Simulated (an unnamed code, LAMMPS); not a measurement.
# A vacancy of O at several sites of glassy 73SiO2-27K2O (mol %) (90 atoms): runs compared

At which site of glassy 73SiO2-27K2O (mol %) (90 atoms) does a vacancy of O cost least, and what about the site decides it?

Computed with the unnamed code: Kohn-Sham DFT, LDA, PAW (set soft_2), plane waves.

## (1) The cell as built

The cell holds 90 atoms: 22 Si, 16 K and 52 O. Cell: a = 11.292 Å, b = 11.292 Å, c = 11.292 Å, α = 90.0°, β = 90.0°, γ = 90.0°. 90 atoms (22 Si, 16 K, 52 O) placed at random at 2.4 g/cm³, melted at 4000 K for 10 ps at fixed volume with the Morse and Coulomb pair potential with partial charges (Pedone, Malavasi, Menziani, Cormack and Segre, J. Phys. Chem. B 110, 11780 (2006)). Quenched from 4000 K to 300 K at 50 K/ps and fixed volume, held 10 ps at zero pressure.

What the set-up can't give: The quench rate of 50 K/ps is many orders above laboratory rates, so the cell is likely richer in defects and strain than a real sample. The starting topology of bonds comes from the classical model, and needn't be the one that DFT or experiment would give. The Brillouin zone is sampled at Γ only, in a cell whose shortest periodic width is 11 Å.

## (2) The reference run

The reference is a single point at the end of the relaxation.

Every defect cell starts from the geometry of this run and is relaxed in the fixed cell.

Its input, with most atom lines left out:

```yaml
crystal:
  lattice:
    - [11.29206, 0.0, 0.0]
    - [0.0, 11.29206, 0.0]
    - [0.0, 0.0, 11.29206]
  atoms:
    - { symbol: Si, position: [0.35982, 0.97599, 0.08699] }
    - { symbol: Si, position: [0.43462, 0.78938, 0.24548] }
    - { symbol: Si, position: [0.43833, 0.219, 0.51712] }
    - { symbol: Si, position: [0.34966, 0.32494, 0.94813] }
    - { symbol: Si, position: [0.66907, 0.12459, 0.86414] }
    - { symbol: Si, position: [0.37883, 0.42304, 0.68852] }
    - { symbol: Si, position: [0.96036, 0.57532, 0.02677] }
    [... atom lines 8 to 90 left out ...]
kpoints:
  mp_grid: { grid: [1, 1, 1] }
hamiltonian:
  xc: lda
scf:
  occupations: { method: fixed }
output:
  forces: true
  stress: true
  populations: true
  dos:
    method: { smearing: { sigma: 0.15 } }
    de: 0.1
    projected: { site_lists: { K: [K], O: [O], Si: [Si] } }
  eigenvalues: true
  write_density: true
  write_potential: true
  volumetric_format: npy
```

| Property | Result |
| --- | --- |
| free energy per atom | -736.7096 eV/atom |
| r.m.s. force component | 0.01196 eV/Å |
| pressure | -2.043 GPa |

Filled and empty levels are parted by 2.89 eV (at Γ alone); a local or semilocal functional tends to put such gaps too low. In a disordered cell it changes from sample to sample, and tail or defect levels can set it.

## (3) The runs

Each row is one run, on 4 threads of Arm Neoverse V1, shared host. The free energy is the program's total, comparable only between runs with the same functional, potentials and atoms.

| run | atoms | outcome | ionic steps, all passes | free energy (eV) | time | host memory (GiB) |
| --- | --- | --- | --- | --- | --- | --- |
| Single point at the start | 90 | converged | - | -66295.687 | 12 s | 1.5 |
| Relaxation | 90 | converged | 29 | -66303.863 | 4.7 min | 1.5 |
| Single point at the relaxed geometry | 90 | converged | - | -66303.863 | 24 s | 1.6 |
| Vacancy of O, site O64 | 89 | converged | 14 | -65746.356 | 7.5 min | 2.7 |
| Vacancy of O, site O85 | 89 | converged | 11 | -65745.846 | 6 min | 2.7 |
| Vacancy of O, site O81 | 89 | converged | 14 | -65745.269 | 7.4 min | 2.7 |
| Vacancy of O, site O90 | 89 | converged | 11 | -65746.039 | 5.9 min | 2.7 |
| Vacancy of O, site O59 | 89 | converged | 6 | -65746.001 | 3.4 min | 2.7 |
| Vacancy of O, site O47 | 89 | converged | 10 | -65745.558 | 5.4 min | 2.7 |

In some runs the program notes that starting moments were not kept.

The surroundings of site O64, the cheapest one, after relaxation: 10 atoms, nearest first, with positions taken from that point. Atoms keep their numbers of the cell before the removal, where the removed atom was number 64.

| atom | x | y | z | distance (Å) | bonds |
| --- | --- | --- | --- | --- | --- |
| Si18 | 0.01 | 0.49 | -1.21 | 1.30 | 4 |
| Si12 | 0.55 | 0.91 | 1.00 | 1.46 | 4 |
| O77 | 0.34 | -0.34 | 2.06 | 2.12 | 4 |
| O84 | -1.57 | 0.22 | -1.46 | 2.15 | 2 |
| O49 | 1.00 | -0.61 | -1.94 | 2.26 | 3 |
| O68 | 2.21 | 0.97 | 0.96 | 2.60 | 4 |
| O56 | -0.23 | 2.23 | 1.41 | 2.65 | 4 |
| O89 | 0.35 | 1.98 | -1.77 | 2.67 | 3 |
| Si14 | -0.62 | -1.61 | 2.27 | 2.86 | 4 |
| O82 | -2.05 | -1.25 | 1.63 | 2.90 | 3 |

The column of bonds counts only the pairs O-Si within 2.08 Å, O-K within 3.48 Å, Si-Si within 2.51 Å; other neighbours, such as metal atoms beside each other in a compound, aren't counted, and periodic images can show an atom twice.

## (4) The sites compared

All these cells hold the same atoms, so their energies can be compared with no chemical potential.

| site | neighbours | mean distance (Å) | atoms within 6 Å | energy over the best site (eV) | before relaxation (eV) | gain on relaxing (eV) |
| --- | --- | --- | --- | --- | --- | --- |
| O64 | Si2 | 1.62 | 54 | 0.00 | 0.79 | 1.38 |
| O90 | KSi2 | 1.96 | 52 | 0.32 | 0.77 | 1.04 |
| O59 | K3Si | 2.27 | 56 | 0.36 | 0.00 | 0.23 |
| O85 | K4Si | 2.56 | 52 | 0.51 | 0.16 | 0.24 |
| O47 | Si2 | 1.64 | 58 | 0.80 | 0.88 | 0.67 |
| O81 | KSi2 | 2.12 | 55 | 1.09 | 1.02 | 0.52 |

Neighbours are those of the relaxed host within 2.08 Å (O-Si), 3.15 Å (O-K); other pairs aren't counted.

## (5) Outcome

The cheapest site is O64 (2 neighbours, Si2); the dearest, O81 (3 neighbours, KSi2), costs 1.1 eV more. By coordination the energies over the best site are 0.00 to 0.80 eV with 2 neighbours, 0.32 to 1.09 eV with 3 neighbours, 0.36 eV with 4 neighbours and 0.51 eV with 5 neighbours. Relaxation changes the order: the best site before relaxing was O59.

**Limits.** Defects are neutral and interact with their images. The reference ran with fixed occupations, but 6 of the 6 defect cells with fermi-dirac smearing of 0.025 eV, spin polarised. In a disordered cell the relaxation can also rearrange atoms far from the site. In the spin-polarised runs the search for a state of lower energy was switched off. Only 6 of the 52 O sites were tried; unless symmetry makes the others alike to these, a cheaper one may exist. The pressure of -2.0 GPa shows the cell to be stretched for this functional.

The DFT runs together took 41 min of wall time.

[Logs are printed without paths, hosts, clocks, repeated set-up lines and the standing remarks that a program may print on its own settings, such as how far it seeks lower states.]

[Hosts, paths, dates, database ids (printed as entryN), source tags and the programs' standing remarks are cut or masked in the printed files.]
